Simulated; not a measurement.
# O_C (0) in a 108-atom cell of SiC (P6_3mc), part 2 of 2

Aim: the structure, spin and electronic states of O_C in SiC (P6_3mc) with charge 0. The model is a cell of 108 host atoms with 1 C taken out and 1 O put in.

Plane-wave PAW DFT, r2SCAN; relaxation and single points of a defect supercell.

So far: The structure; Geometry, r2SCAN.

## 3. Levels and charges at this geometry

Level of this step: plane-wave PAW DFT, r2SCAN; single point of a neutral defect supercell on the structure relaxed with r2SCAN; PAW set soft_1.

The relaxed structure is kept and the sampling changed to a 2×2×2 shifted mesh. This run also reports how far each state near the gap is spread.

The sampling is now a 2×2×2 shifted mesh.

Contents of q0.point/input.yaml:

```yaml
crystal:
  checkpoint: "../q0.relax.run"
  host: checkpoint
basis:
  ecutwfc: 500
  xc_grid: 2
hamiltonian:
  xc: r2scan
  pseudopotentials: { kind: paw, paw: { folder: soft_1 } }
kpoints:
  mp_grid: { grid: [2, 2, 2], shift: [0.5, 0.5, 0.5] }
scf:
  occupations: { method: fermi_dirac, width: 0.01 }
  max_iter: 80
output:
  forces: true
  eigenvalues: true
  charged_corrections:
    epsilon: [7.09, 7.09, 7.35]
    static_epsilon: [10.43, 10.43, 10.95]
    defect_position: [0.555556, 0.444444, 0.541528]
  eigenstates: { localisation: true }
  populations: true
  band_densities: [{ bands: [v1, v1] }, { bands: [c1, c1] }]
  write_density: true
  write_potential: true
  volumetric_format: npy
checkpoint:
  read: "../q0.relax.run"
  write: "../q0.point.run"
  compress: false
  write_wavefunctions: false
  write_every: 100000
```

Run with:

```
$ dft run input.yaml --threads 4 --pin off --max-ram 15073MiB --backend cpu --events-out ev --progress --plain --runs-dir out
```

Numbers of over 12 decimals in the logs are rounded to 6 here.

Log:

```text
[...]
crystal.checkpoint: the structure is that of <dir>, a `relax` run, at its step 12: its result, under r2scan at a charge of 0 e; 108 atoms read, 0 with a starting moment; crystal.structure_sha256 for this input is
[...]
Crystal: 108 atoms, lattice volume = 1116.095 Å³
Basis set: ecut = 500 eV, 28399 PW (Γ), exchange–correlation on 144×144×240 points (8 copies of the dense FFT grid, shifted against one another)
Bands: 325, of which v1, the nominal top of the filled ones, is band 217 counted from 1 (216 counted from 0)
Symmetry: 1 space group operations
[...]
k-points: 4 of 8 (time reversal used)
[...]
Stability of the state it starts from, as read at its close in the unpolarized treatment: not read negative (Ritz values of 1 − χ₀K, real part plus size of imaginary part, from 1.0 to 1.9, by its mixing steps under no symmetry)
[...]
SCF iter   7: F=-48445.920784 eV  HF=-48445.920784 eV  |F-HF|=1.93e-8  |Δ(HF+E_count)|=   4.18e-7  Δρ=2.94e-6  dr2=9.75e-8  dr2_τ=4.75e-9  ethr=2.30e-11  ⟨swp⟩=13.0  Hψ=9992  notcnv=0
SCF 1 converged in 7 iterations: F = -48445.920784 eV  dr2 = 9.75e-8
[...]
SCF converged after 7 iterations
Free energy (F): -48445.920784 eV
[...]
Internal energy: -48445.920784 eV  (E = F + TS)
E sigma→0 (E₀):  -48445.920784 eV
Fermi energy:    11.853923 eV
[...]
--- Forces (eV/Å), atoms counted from 1 ---
  atom   1  Si     0.02016188    -0.01475708     0.03106103
  atom   2  Si    -0.05399291     0.03807039     0.07617355
  [... 8 atoms left out ...]
  atom  11  C     -0.00414190     0.09718611    -0.03756254
  [... 33 atoms left out ...]
  atom  45  C      0.03629110     0.02875843    -0.02415349
  [... 5 atoms left out ...]
  atom  51  Si    -0.19584300     0.14912398     0.01272885
  [... 1 atom left out ...]
  atom  53  Si     0.11204828    -0.24625997     0.09781605
  [... 5 atoms left out ...]
  atom  59  O      0.08429784    -0.03005942     0.18334346
  [... 29 atoms left out ...]
  atom  89  Si    -0.06801009     0.01396585    -0.23259032
  [... 3 atoms left out ...]
  atom  93  C     -0.05726250    -0.09898089    -0.03439541
  [... 7 atoms left out ...]
  atom 101  Si     0.25231717     0.03623166     0.11602117
  [... 2 atoms left out ...]
  atom 104  C      0.04400906    -0.02357128    -0.09058812
  [... 2 atoms left out ...]
  atom 107  C     -0.08438652    -0.05433522    -0.06460414
  [... 1 atom left out ...]
  max |Σ_I F_I| component: 5.93e-2 eV/Å
--- Band table (eV) ---
[...]
[... further k-points left out ...]
--- Löwdin populations: 108 sites ---
  site symbol       q [e]
     0     Si      2.9340
     1     Si      2.9338
  [... 8 atoms left out ...]
    10      C      4.9666
  [... 33 atoms left out ...]
    44      C      4.9627
  [... 5 atoms left out ...]
    50     Si      2.9049
  [... 1 atom left out ...]
    52     Si      2.8808
  [... 5 atoms left out ...]
    58      O      6.7249
  [... 29 atoms left out ...]
    88     Si      3.2178
  [... 3 atoms left out ...]
    92      C      4.9624
  [... 7 atoms left out ...]
   100     Si      2.8821
  [... 2 atoms left out ...]
   103      C      4.9764
  [... 2 atoms left out ...]
   106      C      4.9664
  [... 1 atom left out ...]
  spilling = 0.010468 (of n_electrons = 434.000000)
--- Band densities, each state counted as filled ---
  window                                       electrons  max residual (eV)  cut levels
  bands: [v1, v1]                               2.000000            9.1e-10           0
  bands: [c1, c1]                               2.000000             1.9e-4           0
```

Elapsed: 80 s, on 4 threads of Intel Xeon Platinum 8488C (Sapphire Rapids), shared host; peak memory 8.2 GiB.

The column dr2 measures how far the density is from self-consistency, as an energy; F and HF (Harris–Foulkes) agree once it is small.

Under r2SCAN at a 2×2×2 shifted mesh the largest force component on this structure is 0.25 eV/Å, so it isn't at rest in these settings.

From eigenstates.tsv, first k-point; energies on the run's zero. The participation number counts the atoms that a state is spread over, of 108; bands count from 0.

```csv
spin,band,energy (eV),occupation,participation,largest share on,share
both,211,8.720,2.00,71.1,C68,0.03
both,212,8.842,2.00,75.6,C55,0.03
both,213,8.887,2.00,72.2,C24,0.03
both,214,8.968,2.00,72.4,C79,0.03
both,215,9.090,2.00,77.3,C7,0.02
both,216,11.619,2.00,20.0,Si89,0.18
both,217,12.228,0.00,100.7,Si89,0.02
both,218,12.389,0.00,70.6,Si64,0.03
both,219,12.533,0.00,97.4,Si15,0.02
both,220,12.679,0.00,92.8,Si89,0.03
both,221,12.954,0.00,42.2,Si89,0.11
```

Under r2SCAN at the first k-point of a 2×2×2 shifted mesh, the highest filled state is spread over 20 of 108 atoms, and the lowest empty one, 0.61 eV above it, is spread over 101 of 108 atoms.

Valence electrons by atom (Löwdin), nearest atoms first, with the excess over far atoms of the same element, which can also hold differences between inequivalent host sites (the log counts sites from 0):

| atom | distance from the centre (Å) | electrons | excess |
| --- | --- | --- | --- |
| O59 | 0.33 | 6.725 | - |
| Si101 | 1.95 | 2.882 | -0.062 |
| Si53 | 1.96 | 2.881 | -0.063 |
| Si51 | 1.97 | 2.905 | -0.039 |
| Si89 | 2.16 | 3.218 | 0.274 |
| C93 | 3.06 | 4.962 | -0.014 |
| C107 | 3.06 | 4.966 | -0.010 |
| C45 | 3.06 | 4.963 | -0.014 |

Smooth density of the highest filled band in the ac plane at fractional y = 0.444, through the centre, with atoms of Si and C and O within 0.45 Å of it.

Ten steps, logarithmic in the rise over the least value, from '_' (0.00 Å⁻³) to '@' (0.24 Å⁻³), each cell a mean:
```
____________________________________________________
____________________________________________________
____________________________________________________
__________________________......____________________
________..........______::::----::..______..________
______............____..--========::______........__
______..........______..--==++++==::______..........
________________________..::::::::..________________
________________....::::--------==--::..____..______
::..........____..::::::::::--::----==--..__......::
==--::--++==::::::----::::##@@##::==++++::..----++++
++==----====....::------::**%%++--******==..::::++++
----::......______::----::....::==****++--________::
......______________..........::::----::____________
______________________________......________________
________________________......::----::______________
______..______________________..::::..______________
__________________________......______________....__
________......____________::----..__________..::..__
____________________________________________________
____________________________________________________
____________________________________________________
____________________________________________________
____________________________________________________
```
Columns run along a (9.2 Å), rows up along c (15.1 Å). Atoms in or near the plane, at fractional coordinates: Si at (0.22, 0.33), Si at (0.22, 0.67), C at (0.22, 0.21), C at (0.22, 0.54), Si at (0.56, 0.33), Si at (0.55, 0.67), C at (0.56, 0.21), O at (0.54, 0.55), Si at (0.89, 0.33), Si at (0.89, 0.67), C at (0.89, 0.21), C at (0.89, 0.54).

Smooth density of the lowest empty band in the ac plane at fractional y = 0.444, through the centre, with atoms of Si and C and O within 0.45 Å of it.

Values in units of 1e-3 Å⁻³, 13 rows by 16 columns, each cell a mean:
```
1.6 0.7 2.1 2.8 3.1 2.2 1.1 2.4 3.0 2.8 2.1 1.0 2.6 4.2 4.5 4.0
0.5 0.5 0.2 0.3 0.4 0.4 0.5 0.4 0.4 0.4 0.5 0.8 0.6 0.6 0.6 0.5
1.0 0.3 0.7 1.4 1.6 1.0 0.8 1.7 1.9 1.4 0.9 0.7 1.6 3.0 3.4 2.5
0.6 0.5 0.7 2.0 2.1 0.9 0.3 1.1 2.2 1.7 0.7 0.4 0.5 2.4 4.1 1.9
2.6 2.5 1.9 0.6 1.2 1.6 1.4 1.4 1.0 2.3 3.1 1.7 0.8 0.5 0.9 2.3
1.6 1.3 1.0 1.4 1.1 0.8 0.8 2.3 6.5 4.0 1.5 2.6 1.0 2.0 2.8 1.6
3.4 2.3 0.8 1.7 1.3 1.7 2.5 1.3 1.3 1.0 2.1 4.7 2.5 1.9 2.5 2.4
1.3 1.2 1.5 1.9 1.8 1.5 1.1 1.3 1.8 1.6 1.1 1.2 1.8 2.8 3.0 1.8
1.1 1.5 2.2 1.3 1.2 1.3 1.4 2.6 2.1 1.5 1.9 1.8 2.4 2.5 1.5 1.3
1.2 1.8 2.3 1.8 2.2 1.9 1.9 2.1 2.0 1.1 2.0 2.9 3.0 2.7 2.7 1.7
3.5 3.0 1.4 3.1 5.1 2.9 2.6 2.3 3.5 3.7 3.3 2.6 1.1 2.5 4.8 3.8
5.0 4.5 1.2 0.2 1.1 2.9 3.9 1.8 0.3 0.8 2.3 3.0 1.6 0.3 0.4 2.1
1.2 1.5 2.0 2.0 2.3 1.8 1.0 2.0 2.0 1.8 1.6 1.0 1.8 2.5 2.8 2.5
```
Columns run along a (9.2 Å), rows up along c (15.1 Å). Atoms in or near the plane, at fractional coordinates: Si at (0.22, 0.33), Si at (0.22, 0.67), C at (0.22, 0.21), C at (0.22, 0.54), Si at (0.56, 0.33), Si at (0.55, 0.67), C at (0.56, 0.21), O at (0.54, 0.55), Si at (0.89, 0.33), Si at (0.89, 0.67), C at (0.89, 0.21), C at (0.89, 0.54).

Valence density in the ac plane at fractional y = 0.444, through the centre, with atoms of Si and C and O within 0.45 Å of it. It is the smooth field of the valence electrons, not physical close to the nuclei.

Values in e/Å³, 13 rows by 16 columns, each cell a mean:
```
0.3 0.3 0.1 0.1 0.1 0.2 0.3 0.2 0.1 0.1 0.2 0.3 0.2 0.1 0.1 0.1
0.6 0.6 0.2 0.1 0.1 0.4 0.7 0.3 0.1 0.1 0.3 0.6 0.5 0.2 0.1 0.2
0.3 0.3 0.2 0.1 0.1 0.3 0.4 0.2 0.1 0.1 0.2 0.4 0.3 0.1 0.1 0.1
0.4 0.4 0.3 0.2 0.3 0.4 0.4 0.4 0.3 0.2 0.4 0.4 0.4 0.3 0.2 0.3
0.3 0.3 0.3 0.3 0.3 0.3 0.3 0.3 0.3 0.3 0.3 0.3 0.3 0.3 0.3 0.3
0.3 0.2 0.7 1.4 1.1 0.4 0.2 1.2 3.9 1.8 0.2 0.1 0.3 0.9 1.4 0.9
0.3 0.3 0.6 0.8 0.7 0.4 0.3 0.6 1.4 0.7 0.2 0.2 0.3 0.7 0.9 0.7
0.3 0.3 0.2 0.2 0.2 0.3 0.3 0.3 0.2 0.2 0.2 0.3 0.3 0.2 0.2 0.2
0.4 0.4 0.4 0.2 0.3 0.4 0.4 0.4 0.3 0.2 0.4 0.4 0.4 0.3 0.2 0.4
0.2 0.2 0.5 1.0 0.8 0.3 0.1 0.3 0.9 0.9 0.4 0.1 0.2 0.7 1.0 0.6
0.4 0.3 0.8 1.3 1.1 0.5 0.3 0.6 1.2 1.3 0.7 0.3 0.4 1.1 1.3 0.9
0.2 0.3 0.2 0.1 0.1 0.2 0.3 0.2 0.1 0.1 0.2 0.3 0.2 0.2 0.1 0.2
0.6 0.6 0.3 0.1 0.1 0.5 0.7 0.4 0.1 0.1 0.3 0.7 0.5 0.2 0.1 0.2
```
Columns run along a (9.2 Å), rows up along c (15.1 Å). Atoms in or near the plane, at fractional coordinates: Si at (0.22, 0.33), Si at (0.22, 0.67), C at (0.22, 0.21), C at (0.22, 0.54), Si at (0.56, 0.33), Si at (0.55, 0.67), C at (0.56, 0.21), O at (0.54, 0.55), Si at (0.89, 0.33), Si at (0.89, 0.67), C at (0.89, 0.21), C at (0.89, 0.54).

## 4. Summary of results

```
charge                                                                 : 0
total moment                                                           : none, the run has no spin polarisation
energy gained in the first finished relaxation of this state as set up : 4.07 eV, from the randomly displaced start
largest displacement from the ideal sites                              : 0.32 Å
neighbours of O59                                                      : Si 1.85, Si 1.86, Si 1.90, Si 2.48, C 2.82, C 2.82, C 2.85 Å
move of O59 off its site                                               : 0.32 Å
highest filled state at the first k-point                              : spread over 20 of 108 atoms
lowest empty state at the first k-point                                : 0.61 eV above it, spread over 101 of 108 atoms
```

In words: At charge 0 the cell relaxes by 4.07 eV from its start (a figure that depends in part on that start) in its first finished relaxation; after the last one (r2SCAN) atoms stand up to 0.32 Å from the ideal sites; at the first k-point the highest filled state is spread over 20 of 108 atoms and the lowest empty one lies 0.61 eV above it. place-levels (r2SCAN) holds charge 0 at 0 μB (lowest) and 2 μB (0.41 eV over the lowest), and puts (+1/0) at 2.06 eV and (0/−1) at 2.41 eV (with band filling) above the valence top, with a gap of 2.37 eV. The energy fell by 4.066 eV from the randomly displaced start; against the sites as typed, O59 ends farthest off, by 0.32 Å, once the mean shift is taken out. Keep in mind: r2SCAN makes the gap too small and tends to spread out bound carriers; force components of up to 0.25 eV/Å remain in a run at the final settings.

[Logs are printed without paths, hosts, clocks, repeated set-up lines and the standing remarks that a program may print on its own settings, such as how far it seeks lower states.]

[Hosts, paths, dates, database ids (printed as entryN), source tags and the programs' standing remarks are cut or masked in the printed files.]

[A defect's name tells the site on which it was built; relaxed atoms can leave that site.]

[For some hosts the program warned that the k-mesh of the response run may be too coarse for force constants and the static dielectric constant; such warnings are not shown here.]
